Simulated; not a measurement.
Rows from a G0W0 calculation on CaF2 (Fluorite) (G0W0 on PBE, plane waves, PAW; 6×6×6 mesh, 121 empty bands, screening to 120 eV, hard PAW files), in eV. Spin-orbit coupling is left out.

| row | k | band | start | Σx | Σc at the solution | Vxc |
| --- | --- | --- | --- | --- | --- | --- |
| A | (0.000, -0.500, -0.500) | v1 | 3.321 | -32.076 | 5.624 | -24.357 |
| B | Γ | v1 | 3.065 | -31.651 | 5.591 | -23.917 |
| C | (0.000, -0.500, -0.500) | c2 | 12.841 | -9.256 | -4.724 | -16.951 |
| D | Γ | c2 | 12.492 | -7.940 | -4.772 | -15.605 |
| E | (0.000, -0.500, -0.500) | c1 | 11.447 | -8.021 | -3.833 | -14.018 |
| F | Γ | c1 | 10.615 | -5.938 | -3.327 | -10.210 |

Q: Give the quasiparticle energies and the shift of each level.

The quasiparticle equation reads E = start + Σx + Σc(E) − Vxc.

| row | E (eV) | shift (eV) |
| --- | --- | --- |
| A | 1.226 | −2.095 |
| B | 0.923 | −2.143 |
| C | 15.810 | +2.970 |
| D | 15.384 | +2.892 |
| E | 13.611 | +2.163 |
| F | 11.560 | +0.945 |

The gap over the computed points goes from 7.29 eV to 10.33 eV.

Limits: not at the basis limit.

Cost of the run (G0W0, PBE, CaF2, 3 atoms, k-mesh 6×6×6, cutoff 1050 eV, 121 empty bands, screening cutoff 120 eV, contour deformation): 17 s of wall time on 1 × NVIDIA H100 80GB HBM3 (shared by up to 6 runs) with 3 threads of AMD EPYC 7R13 (Zen 3), shared host.

[Runs of the session that timed out or met a known fault of the program may be left out.]

[Cells called generated may have been cut or substituted from an entry of the Crystallography Open Database or the Materials Project.]

[Hosts, paths, dates, database ids (printed as entryN), source tags and the programs' standing remarks are cut or masked in the printed files.]
